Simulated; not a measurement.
## As2S3 (layers cut from the bulk crystal): G0W0 under other settings

Aim: change settings of a G0W0 run on As2S3 (layers cut from the bulk crystal) and see what moves.

Calculated with an electronic-structure code; G0W0 on PBE, plane waves, PAW; PAW set soft_1.

In doubt: GW ran without a cut-off Coulomb interaction for the vacuum (step 5), so the values of those runs are not to be relied on.

### Step 1. Starting point

The cell holds 10 atoms: 6 S and 4 As. Cell: a = 5.867 Å, b = 8.612 Å, c = 28.300 Å, α = 90.0°, β = 90.0°, γ = 90.0°. It derives from As2S3. Vacuum lies along c.

As a file:

```cif
data_structure
_symmetry_space_group_name_H-M 'P 1'
_symmetry_Int_Tables_number 1
_cell_length_a 5.8671
_cell_length_b 8.6121
_cell_length_c 28.3000
_cell_angle_alpha 90.000
_cell_angle_beta 90.000
_cell_angle_gamma 89.967
_cell_volume 1429.94
loop_
_atom_site_label
_atom_site_type_symbol
_atom_site_fract_x
_atom_site_fract_y
_atom_site_fract_z
_atom_site_occupancy
S1 S 0.30597 0.77115 0.45484 1
S2 S 0.06186 0.27054 0.45522 1
As3 As 0.95781 0.87699 0.47203 1
As4 As 0.40998 0.37651 0.47226 1
S5 S 0.80568 0.64751 0.49877 1
S6 S 0.56203 0.14757 0.49956 1
As7 As 0.46560 0.73232 0.52759 1
As8 As 0.90309 0.23158 0.52805 1
S9 S 0.01535 0.98344 0.54516 1
S10 S 0.35214 0.48484 0.54511 1
```

The structure was relaxed with PBE-D3(BJ). The runs that relaxed it are not among those shown. The Coulomb interaction is cut off across the vacuum.

### Step 2. The base run: 2×2×1 mesh, 455 empty bands, screening to 27 eV, PAW set soft_1 files

Now the one-shot GW correction: screening in the RPA, then the self-energy of the levels asked for. This step takes PAW set soft_1 files.

The input, input.yaml:

```yaml
crystal:
  lattice:
    - [5.8670949069, -0.0055456999, 0.0]
    - [0.0131531213, 8.6120453409, 0.0]
    - [0.0, 0.0, 28.3]
  atoms:
    - { symbol: S, position: [0.3059733602, 0.7711506235, 0.4548372078] }
    - { symbol: S, position: [0.0618591144, 0.270539523, 0.4552225874] }
    - { symbol: As, position: [0.9578112768, 0.8769933328, 0.4720284003] }
    - { symbol: As, position: [0.4099828335, 0.376512334, 0.4722576908] }
    - { symbol: S, position: [0.8056826654, 0.6475102127, 0.4987652584] }
    - { symbol: S, position: [0.5620317576, 0.1475689086, 0.4995567702] }
    - { symbol: As, position: [0.4656035102, 0.7323182814, 0.5275858477] }
    - { symbol: As, position: [0.9030887977, 0.2315797138, 0.5280450247] }
    - { symbol: S, position: [0.0153490703, 0.9834420927, 0.5451627922] }
    - { symbol: S, position: [0.3521391439, 0.4848432675, 0.5451068032] }
  periodic: [true, true, false]
kpoints:
  mp_grid: { grid: [2, 2, 1] }
hamiltonian:
  xc: pbe
  pseudopotentials: { kind: paw, paw: { folder: soft_1 } }
scf:
  occupations: { method: fixed }
gw:
  n_empty_bands: 455
  ecut_chi: 27.0
  qp_bands: [v3, c3]
  qp_kpoints: band_edges
  screening: { model: contour_deformation }
```

Launch:

```sh
$ dft run input.yaml --threads 4 --pin off --max-ram 17510MiB --backend cpu --events-out ev --progress --plain --runs-dir out
```

Numbers of over 12 decimals in the logs are rounded to 6 here.

The log of the run:

```text
Engine: dft, aarch64-unknown-linux-gnu
Pseudopotentials: kind: paw
Pseudopotential: S, paw, valence charge 6, recommended cutoff 420 eV (normal), soft_1/S.paw
Pseudopotential: As, paw, valence charge 15, recommended cutoff 420 eV (normal), soft_1/As.paw
Functional definition: PBE
  parameter kappa = 0.804
  parameter beta = 0.066725
  exchange = pbe_x(kappa = kappa, mu = beta*pi^2/3)
  correlation = pbe_c(beta = beta)
Crystal: 10 atoms, lattice volume = 1429.936 Å³
Basis set: ecut = 420 eV, 27981 PW (Γ)
Bands: 58, of which v1, the nominal top of the filled ones, is band 48 counted from 1 (47 counted from 0)
Symmetry: 1 space group operations
Space group: P1 (ITA 1), of the structure as read, at distance tolerance 1.1e-4 Å
k-points: 4
Non-local potential: S, projectors of the file, l = 0: 2, l = 1: 2, l = 2: 1
Non-local potential: As, projectors of the file, l = 0: 2, l = 1: 2, l = 2: 3, l = 3: 1
PAW form: soft (Blöchl's): semilocal exchange-correlation on the pseudo side does not see the compensation charge
PAW one-centre angular grid: S, 110 points (default); XC on 64 Gauss nodes
PAW one-centre angular grid: As, 590 points (default); XC on 64 Gauss nodes
Initial density: superposition of atomic densities (neutral atoms: chi_scale 0, normalization atom)
Initial wavefunctions: pseudopotential atomic-orbital guess
Functional: x = pbe(κ = 0.804, μ = 0.219515), c = pbe(β = 0.066725)
SCF iter   1: F=—  HF=-24839.689636 eV  |F-HF|=—  |Δ(HF+E_count)|=         —  Δρ=1.68e-2  dr2=5.62e0  ethr=3.10e-3  ⟨swp⟩=7.5  Hψ=1008  notcnv=0  defer=32
preconditioner: auto → Resta (q_TF=auto, 1.739 Å⁻¹)  ε∞=1.6  [insulator: Δε(μ)=2.815 eV  Ē_g=9.249 eV  n_scr=132 (ndim 8)  ℏωp=7.3 eV  f_vac=0.784  ε∞_Penn≈1.6  vacuum switching on, ρ_ref=6.2e-3 e/Å³]
SCF iter   2: F=—  HF=-24838.363726 eV  |F-HF|=—  |Δ(HF+E_count)|=    1.33e0  Δρ=7.76e-3  dr2=7.19e-1  ethr=3.10e-3  ⟨swp⟩=3.2  Hψ=420  notcnv=0  defer=31
SCF iter   3: F=—  HF=-24838.237063 eV  |F-HF|=—  |Δ(HF+E_count)|=   1.27e-1  Δρ=3.71e-3  dr2=1.34e-1  ethr=7.49e-4  ⟨swp⟩=4.2  Hψ=483  notcnv=0  defer=32
SCF iter   4: F=—  HF=-24838.229213 eV  |F-HF|=—  |Δ(HF+E_count)|=   7.85e-3  Δρ=1.54e-3  dr2=2.53e-2  ethr=1.40e-4  ⟨swp⟩=2.2  Hψ=274  notcnv=0  defer=32
SCF iter   5: F=—  HF=-24838.227869 eV  |F-HF|=—  |Δ(HF+E_count)|=   1.34e-3  Δρ=3.40e-4  dr2=3.10e-3  ethr=2.64e-5  ⟨swp⟩=2.8  Hψ=355  notcnv=0  defer=32
SCF iter   6: F=—  HF=-24838.227710 eV  |F-HF|=—  |Δ(HF+E_count)|=   1.59e-4  Δρ=1.25e-4  dr2=3.15e-4  ethr=3.23e-6  ⟨swp⟩=3.2  Hψ=383  notcnv=0  defer=32
SCF iter   7: F=—  HF=-24838.227745 eV  |F-HF|=—  |Δ(HF+E_count)|=   3.41e-5  Δρ=4.23e-5  dr2=4.49e-5  ethr=3.28e-7  ⟨swp⟩=2.2  Hψ=387  notcnv=0  defer=32
[...]
SCF 1 converged in 11 iterations: F = -24838.227739 eV  dr2 = 2.87e-8
[...]
NSCF: frozen V_eff on 4 k-points
G₀W₀ screening: q 1/4
[... further progress lines ...]
NSCF: frozen V_eff on 1 k-points
SCF converged after 11 iterations
Free energy (F): -24838.227739 eV
Harris-Foulkes:  -24838.227739 eV  (|F-HF|=9.79e-9)
Internal energy: -24838.227739 eV  (E = F + TS)
E sigma→0 (E₀):  -24838.227739 eV
Fermi energy:    -5.654427 eV
--- Per-component energies (eV) ---
  E_band       = -2286.898159
  E_kinetic    = 1009.966011
  E_local      = -108148.717865  (includes V_loc(G=0)·N_el)
  E_nonlocal   = -1360.377129
  E_hartree    = 53751.738506
  E_xc         = -807.734163
  E_vxc        = -780.796641  (∫ρ·V_xc dr)
  E_paw        = -11706.539466  (= ΣΔE_a)
  E_vpaw       = -510.447079  (= ΣTr[D̂ρ^β])
  E_aug_tail   = -0.000027  (compensation charges beyond the density's cutoff)
  E_ewald      = 42423.436395
  E_smearing   = -0.000000  (= −TS)
  E_closure    = 0.000000  (closes the sum)
  Σ components = -24838.227739   (vs F -24838.227739, Δ=0.00e0)
--- Band table (eV) ---
  k-point 0: bands = [... 44 lower, -6.6358, -6.4065, -5.9776, -5.7992, -3.1917, -3.0025, -2.7928, -2.6565, ... 6 higher]
  k-point 1: bands = [... 44 lower, -6.2278, -6.2232, -5.9358, -5.9303, -3.1369, -3.1294, -2.7950, -2.7896, ... 6 higher]
  k-point 2: bands = [... 44 lower, -6.5861, -6.4444, -6.0337, -5.6544, -3.4439, -3.0696, -2.9182, -2.6059, ... 6 higher]
  k-point 3: bands = [... 44 lower, -6.6195, -6.6189, -6.0198, -6.0158, -3.3026, -3.2972, -2.9476, -2.9447, ... 6 higher]
  ° read free of the cell's end (the report's vacuum.weakly_bound_levels)
--- G₀W₀: contour deformation, 6 samples at zero and on the imaginary axis and 1 off it, 4 q-points, 455 empty bands' worth ---
  eigenvalues of the whole cell's RPA ε∞ on this k-mesh (on a slab, of 1 + 4πα/V) = 1.1335, 1.9935, 1.9993; static W/v taken at q = 0 is 0.665409
  gw.qp_kpoints: band_edges: 4 of 4 stored k-points solved, in 1 pass; an edge of the gap read off the rows below is read off those points alone
    ik  band        ε_KS         Σx   Σc(E_QP)       V_xc       Z   E_QP_lin       E_QP  E_QP is
     0    46     -6.4065   -17.4676     2.5752   -14.4316  0.7345    -6.8737    -6.8673  root
     0    47     -5.9776   -17.6432     2.4630   -14.7721  0.7397    -6.3905    -6.3858  root
     0    48     -5.7992   -17.5113     2.1731   -14.9928  0.7469    -6.1476    -6.1446  root
     0    49     -3.1917    -8.5571    -2.8746   -12.6217  0.7732    -1.9611    -2.0017  root
     0    50     -3.0025    -9.0431    -2.9228   -13.1900  0.7669    -1.7354    -1.7784  root
     0    51     -2.7928    -8.4623    -3.0489   -12.7547  0.7645    -1.5005    -1.5493  root
     1    46     -6.2232   -17.7620     2.4012   -14.9803  0.7425    -6.6075    -6.6036  root
     1    47     -5.9358   -17.5657     2.3152   -14.8730  0.7438    -6.3171    -6.3133  root
[...]
3    48     -6.0158   -17.7694     2.5509   -14.8025  0.7371    -6.4368    -6.4318  root
     3    49     -3.3026    -9.1149    -2.8812   -13.2352  0.7721    -2.0204    -2.0635  root
     3    50     -3.2972    -9.1286    -2.8804   -13.2488  0.7720    -2.0143    -2.0573  root
     3    51     -2.9476    -8.6915    -3.0022   -12.9306  0.7665    -1.6643    -1.7107  root
```

Wall time 3.5 min (4 threads of Arm Neoverse V1, shared host); peak memory 8 GiB; 14 min of CPU time.

This step gave:

```yaml
bands_summed: 503
plane_waves_in_the_screening_matrix: 469
q_points_in_the_mesh: 4
g0w0_gap_on_the_mesh: 3.814 eV
k_of_the_valence_top: -0.5, 0, 0
k_of_the_conduction_bottom: -0.5, 0, 0
starting_gap_on_the_mesh: 2.211 eV
z_at_the_valence_top: 0.7437
z_at_the_conduction_bottom: 0.7722
least_direct_g0w0_gap_on_the_computed_points: 3.814 eV
```

The gap on the mesh goes from 2.21 eV to 3.81 eV, a correction of +1.60 eV. Between the two edge states, bare exchange in place of the xc potential would open the gap by 6.90 eV, and correlation takes back 5.29 eV.

### Step 3. Variant: frequency model

Changes to input.yaml since step 2:

```diff
@@ -29,2 +29,2 @@
   qp_kpoints: band_edges
-  screening: { model: contour_deformation }
+  screening: { model: godby_needs }
```

The log of the run:

```text
[...]
Crystal: 10 atoms, lattice volume = 1429.936 Å³
Basis set: ecut = 420 eV, 27981 PW (Γ)
Bands: 58, of which v1, the nominal top of the filled ones, is band 48 counted from 1 (47 counted from 0)
Symmetry: 1 space group operations
[...]
k-points: 4
[...]
SCF iter   1: F=—  HF=-24839.689636 eV  |F-HF|=—  |Δ(HF+E_count)|=         —  Δρ=1.68e-2  dr2=5.62e0  ethr=3.10e-3  ⟨swp⟩=7.5  Hψ=1008  notcnv=0  defer=32
[...]
SCF iter  11: F=-24838.227739 eV  HF=-24838.227739 eV  |F-HF|=9.79e-9  |Δ(HF+E_count)|=   2.22e-8  Δρ=1.09e-6  dr2=2.87e-8  ethr=1.04e-10  ⟨swp⟩=18.5  Hψ=1021  notcnv=0
SCF 1 converged in 11 iterations: F = -24838.227739 eV  dr2 = 2.87e-8
[...]
NSCF: frozen V_eff on 4 k-points
G₀W₀ screening: q 1/4
[... further progress lines ...]
[...]
SCF converged after 11 iterations
Free energy (F): -24838.227739 eV
[...]
0    46     -6.4065   -17.4676     2.5304   -14.4316  0.7802    -6.9149    -6.9121  root
     0    47     -5.9776   -17.6432     2.4339   -14.7721  0.7822    -6.4169    -6.4149  root
     0    48     -5.7992   -17.5113     2.1531   -14.9928  0.7863    -6.1658    -6.1645  root
     0    49     -3.1917    -8.5571    -2.8148   -12.6217  0.8075    -1.9266    -1.9419  root
     0    50     -3.0025    -9.0431    -2.8584   -13.1900  0.8008    -1.6978    -1.7140  root
     0    51     -2.7928    -8.4623    -2.9714   -12.7547  0.8016    -1.4537    -1.4719  root
     1    46     -6.2232   -17.7620     2.3759   -14.9803  0.7835    -6.6306    -6.6290  root
     1    47     -5.9358   -17.5657     2.2908   -14.8730  0.7846    -6.3394    -6.3378  root
[...]
3    48     -6.0158   -17.7694     2.5191   -14.8025  0.7809    -6.4658    -6.4636  root
     3    49     -3.3026    -9.1149    -2.8198   -13.2352  0.8052    -1.9857    -2.0020  root
     3    50     -3.2972    -9.1286    -2.8188   -13.2488  0.8052    -1.9795    -1.9958  root
     3    51     -2.9476    -8.6915    -2.9310   -12.9306  0.8023    -1.6221    -1.6396  root
[key lines of the parts left out:]
Fermi energy:    -5.654427 eV
```

Elapsed: 3.8 min, on 4 threads; peak memory 8 GiB.

The G0W0 gap on the mesh is 3.893 eV.

Against the base:

```
        setting                 base       variant
frequency model  contour deformation  plasmon pole
```

```
                                    quantity  variant   base
                    starting gap on the mesh    2.211  2.211
                        G0W0 gap on the mesh    3.893  3.814
least direct G0W0 gap on the computed points    3.893  3.814
                        Z at the valence top    0.784  0.744
                  Z at the conduction bottom    0.806  0.772
```

### Step 4. Variant: taller cell

The cell differs from the one that the last finished run ended in (c 28.300 → 40.300 Å).

The input, input.yaml:

```yaml
crystal:
  lattice:
    - [5.8670949069, -0.0055456999, 0.0]
    - [0.0131531213, 8.6120453409, 0.0]
    - [0.0, 0.0, 40.3]
  atoms:
    - { symbol: S, position: [0.3059733602, 0.7711506235, 0.4682851856] }
    - { symbol: S, position: [0.0618591144, 0.270539523, 0.468555812] }
    - { symbol: As, position: [0.9578112768, 0.8769933328, 0.4803574126] }
    - { symbol: As, position: [0.4099828335, 0.376512334, 0.480518428] }
    - { symbol: S, position: [0.8056826654, 0.6475102127, 0.4991329234] }
    - { symbol: S, position: [0.5620317576, 0.1475689086, 0.4996887493] }
    - { symbol: As, position: [0.4656035102, 0.7323182814, 0.5193716995] }
    - { symbol: As, position: [0.9030887977, 0.2315797138, 0.5196941488] }
    - { symbol: S, position: [0.0153490703, 0.9834420927, 0.5317148144] }
    - { symbol: S, position: [0.3521391439, 0.4848432675, 0.531675497] }
  periodic: [true, true, false]
kpoints:
  mp_grid: { grid: [2, 2, 1] }
hamiltonian:
  xc: pbe
  pseudopotentials: { kind: paw, paw: { folder: soft_1 } }
scf:
  occupations: { method: fixed }
gw:
  n_empty_bands: 648
  ecut_chi: 27.0
  qp_bands: [v3, c3]
  qp_kpoints: band_edges
  screening: { model: contour_deformation }
```

The log of the run:

```text
[...]
Crystal: 10 atoms, lattice volume = 2036.269 Å³
Basis set: ecut = 420 eV, 39861 PW (Γ)
Bands: 58, of which v1, the nominal top of the filled ones, is band 48 counted from 1 (47 counted from 0)
Symmetry: 1 space group operations
[...]
k-points: 4
[...]
SCF iter   1: F=—  HF=-24839.692396 eV  |F-HF|=—  |Δ(HF+E_count)|=         —  Δρ=1.41e-2  dr2=5.68e0  ethr=3.10e-3  ⟨swp⟩=7.2  Hψ=1014  notcnv=0  defer=31
[...]
SCF iter  11: F=-24838.227838 eV  HF=-24838.227838 eV  |F-HF|=1.48e-8  |Δ(HF+E_count)|=   3.22e-8  Δρ=9.97e-7  dr2=4.12e-8  ethr=1.04e-10  ⟨swp⟩=2.0  Hψ=663  notcnv=0
SCF 1 converged in 11 iterations: F = -24838.227838 eV  dr2 = 4.12e-8
[...]
G₀W₀ screening: q 1/4
[... further progress lines ...]
[...]
SCF converged after 11 iterations
Free energy (F): -24838.227838 eV
[...]
Internal energy: -24838.227838 eV  (E = F + TS)
[...]
0    46     -6.4065   -17.4676     2.5738   -14.4316  0.7345    -6.8752    -6.8687  root
     0    47     -5.9776   -17.6433     2.4613   -14.7721  0.7396    -6.3922    -6.3875  root
     0    48     -5.7992   -17.5113     2.1713   -14.9928  0.7469    -6.1494    -6.1463  root
     0    49     -3.1917    -8.5571    -2.8775   -12.6217  0.7732    -1.9642    -2.0046  root
     0    50     -3.0025    -9.0431    -2.9273   -13.1900  0.7669    -1.7403    -1.7830  root
     0    51     -2.7928    -8.4623    -3.0527   -12.7547  0.7645    -1.5046    -1.5531  root
     1    46     -6.2232   -17.7620     2.3992   -14.9803  0.7424    -6.6095    -6.6056  root
     1    47     -5.9358   -17.5657     2.3133   -14.8730  0.7438    -6.3191    -6.3153  root
[...]
3    48     -6.0158   -17.7694     2.5493   -14.8025  0.7370    -6.4385    -6.4334  root
     3    49     -3.3026    -9.1149    -2.8844   -13.2352  0.7720    -2.0239    -2.0667  root
     3    50     -3.2972    -9.1286    -2.8836   -13.2488  0.7720    -2.0178    -2.0606  root
     3    51     -2.9476    -8.6915    -3.0056   -12.9306  0.7664    -1.6680    -1.7141  root
[key lines of the parts left out:]
Fermi energy:    -5.654425 eV
```

Elapsed: 10 min, on 4 threads; peak memory 12 GiB.

The G0W0 gap on the mesh is 3.814 eV.

Against the base:

```
        setting  base  variant
    empty bands   455      648
cell height (Å)  28.3     40.3
```

```
                                    quantity  variant   base
                    starting gap on the mesh    2.211  2.211
                        G0W0 gap on the mesh    3.814  3.814
least direct G0W0 gap on the computed points    3.814  3.814
                        Z at the valence top    0.744  0.744
                  Z at the conduction bottom    0.772  0.772
```

### Step 5. Variant: repeated sheets, Coulomb interaction not cut

The cell differs from the one that the last finished run ended in (c 40.300 → 18.600 Å).

The input, input.yaml:

```yaml
crystal:
  lattice:
    - [5.8670949069, -0.0055456999, 0.0]
    - [0.0131531213, 8.6120453409, 0.0]
    - [0.0, 0.0, 18.6]
  atoms:
    - { symbol: S, position: [0.3059733602, 0.7711506235, 0.4312845688] }
    - { symbol: S, position: [0.0618591144, 0.270539523, 0.431870926] }
    - { symbol: As, position: [0.9578112768, 0.8769933328, 0.4574410606] }
    - { symbol: As, position: [0.4099828335, 0.376512334, 0.4577899274] }
    - { symbol: S, position: [0.8056826654, 0.6475102127, 0.4981213341] }
    - { symbol: S, position: [0.5620317576, 0.1475689086, 0.4993256234] }
    - { symbol: As, position: [0.4656035102, 0.7323182814, 0.5419720156] }
    - { symbol: As, position: [0.9030887977, 0.2315797138, 0.5426706558] }
    - { symbol: S, position: [0.0153490703, 0.9834420927, 0.5687154312] }
    - { symbol: S, position: [0.3521391439, 0.4848432675, 0.5686302436] }
  periodic: [true, true, true]
kpoints:
  mp_grid: { grid: [2, 2, 1] }
hamiltonian:
  xc: pbe
  pseudopotentials: { kind: paw, paw: { folder: soft_1 } }
scf:
  occupations: { method: fixed }
gw:
  n_empty_bands: 299
  ecut_chi: 27.0
  qp_bands: [v3, c3]
  qp_kpoints: band_edges
  screening: { model: contour_deformation }
```

The log of the run:

```text
[...]
Crystal: 10 atoms, lattice volume = 939.816 Å³
Basis set: ecut = 420 eV, 18425 PW (Γ)
Bands: 58, of which v1, the nominal top of the filled ones, is band 48 counted from 1 (47 counted from 0)
Symmetry: 1 space group operations
[...]
k-points: 4
[...]
SCF iter   1: F=—  HF=-24839.696104 eV  |F-HF|=—  |Δ(HF+E_count)|=         —  Δρ=2.08e-2  dr2=5.73e0  ethr=3.10e-3  ⟨swp⟩=5.2  Hψ=893  notcnv=0  defer=27
[...]
SCF iter  10: F=-24838.227687 eV  HF=-24838.227687 eV  |F-HF|=1.80e-8  |Δ(HF+E_count)|=   8.25e-8  Δρ=1.49e-6  dr2=4.01e-8  ethr=1.04e-10  ⟨swp⟩=13.5  Hψ=878  notcnv=0
SCF 1 converged in 10 iterations: F = -24838.227687 eV  dr2 = 4.01e-8
[...]
G₀W₀ screening: q 1/4
[... further progress lines ...]
[...]
SCF converged after 10 iterations
Free energy (F): -24838.227687 eV
[...]
Internal energy: -24838.227687 eV  (E = F + TS)
[...]
0    46     -3.6715   -17.5028     2.6682   -14.4317  0.7312    -4.0792    -4.0744  root
     0    47     -3.2426   -17.6736     2.5550   -14.7721  0.7364    -3.5924    -3.5891  root
     0    48     -3.0641   -17.5499     2.2699   -14.9928  0.7436    -3.3535    -3.3514  root
     0    49     -0.4566    -8.5204    -2.9244   -12.6227  0.7699     0.7609     0.7213  root
     0    50     -0.2675    -9.0232    -2.9643   -13.1897  0.7638     0.9758     0.9346  root
     0    51     -0.0577    -8.4362    -3.0913   -12.7549  0.7614     1.2169     1.1696  root
     1    46     -3.4883   -17.7925     2.4932   -14.9804  0.7392    -3.8098    -3.8071  root
     1    47     -3.2008   -17.5964     2.4084   -14.8731  0.7405    -3.5184    -3.5157  root
[...]
3    48     -3.2808   -17.8021     2.6439   -14.8025  0.7338    -3.6401    -3.6365  root
     3    49     -0.5675    -9.0851    -2.9277   -13.2354  0.7688     0.6968     0.6552  root
     3    50     -0.5621    -9.0991    -2.9265   -13.2489  0.7688     0.7028     0.6611  root
     3    51     -0.2126    -8.6569    -3.0491   -12.9306  0.7632     1.0574     1.0121  root
[key lines of the parts left out:]
Fermi energy:    -2.919434 eV
```

Elapsed: 77 s, on 4 threads; peak memory 3.8 GiB.

Against the base:

```
        setting               base  variant
    empty bands                455      299
cell height (Å)               28.3     18.6
Coulomb cut-off  across the vacuum     none
```

```
                                    quantity  variant   base
                    starting gap on the mesh    2.211  2.211
                        G0W0 gap on the mesh    3.750  3.814
least direct G0W0 gap on the computed points    3.750  3.814
                        Z at the valence top    0.740  0.744
                  Z at the conduction bottom    0.769  0.772
```

### Step 6. What came out

| Property | Result |
| --- | --- |
| base | 3.81 eV, 3.5 min |
| frequency model | 3.89 eV, 3.8 min |
| taller cell | 3.81 eV, 10 min |
| repeated sheets, Coulomb interaction not cut | 3.75 eV, 77 s |

What this shows: Frequency model: the gap moves by +0.08 eV. Taller cell: the gap moves by −0.0002 eV and the time by a factor of 2.8. The variant differs from the base in empty bands and cell height together, so the change can't be laid to one of them. Repeated sheets, Coulomb interaction not cut: the gap moves by −0.06 eV and the time by a factor of 0.36; such settings are too crude to quote. The variant differs from the base in empty bands, cell height and Coulomb cut-off together, so the change can't be laid to one of them. All runs here use a coarse mesh and modest cutoffs; they test settings and are not final values. Mesh or cutoff lie under what a gap needs, so these runs test behaviour and cost; their gaps are not to be quoted. The mesh in the plane is coarse for a sheet; gap and any exciton binding can still move on denser ones. The many-body steps are scalar-relativistic: spin-orbit coupling is not in them.

[Paths, hosts, dates, memory and timing lines, banners, echoed tables and standing remarks are left out of the program output.]

[Logs are printed without paths, hosts, clocks, repeated set-up lines and the standing remarks that a program may print on its own settings, such as how far it seeks lower states.]

[Runs of the session that timed out or met a known fault of the program may be left out.]

[Cells called generated may have been cut or substituted from an entry of the Crystallography Open Database or the Materials Project.]

[Hosts, paths, dates, database ids (printed as entryN), source tags and the programs' standing remarks are cut or masked in the printed files.]
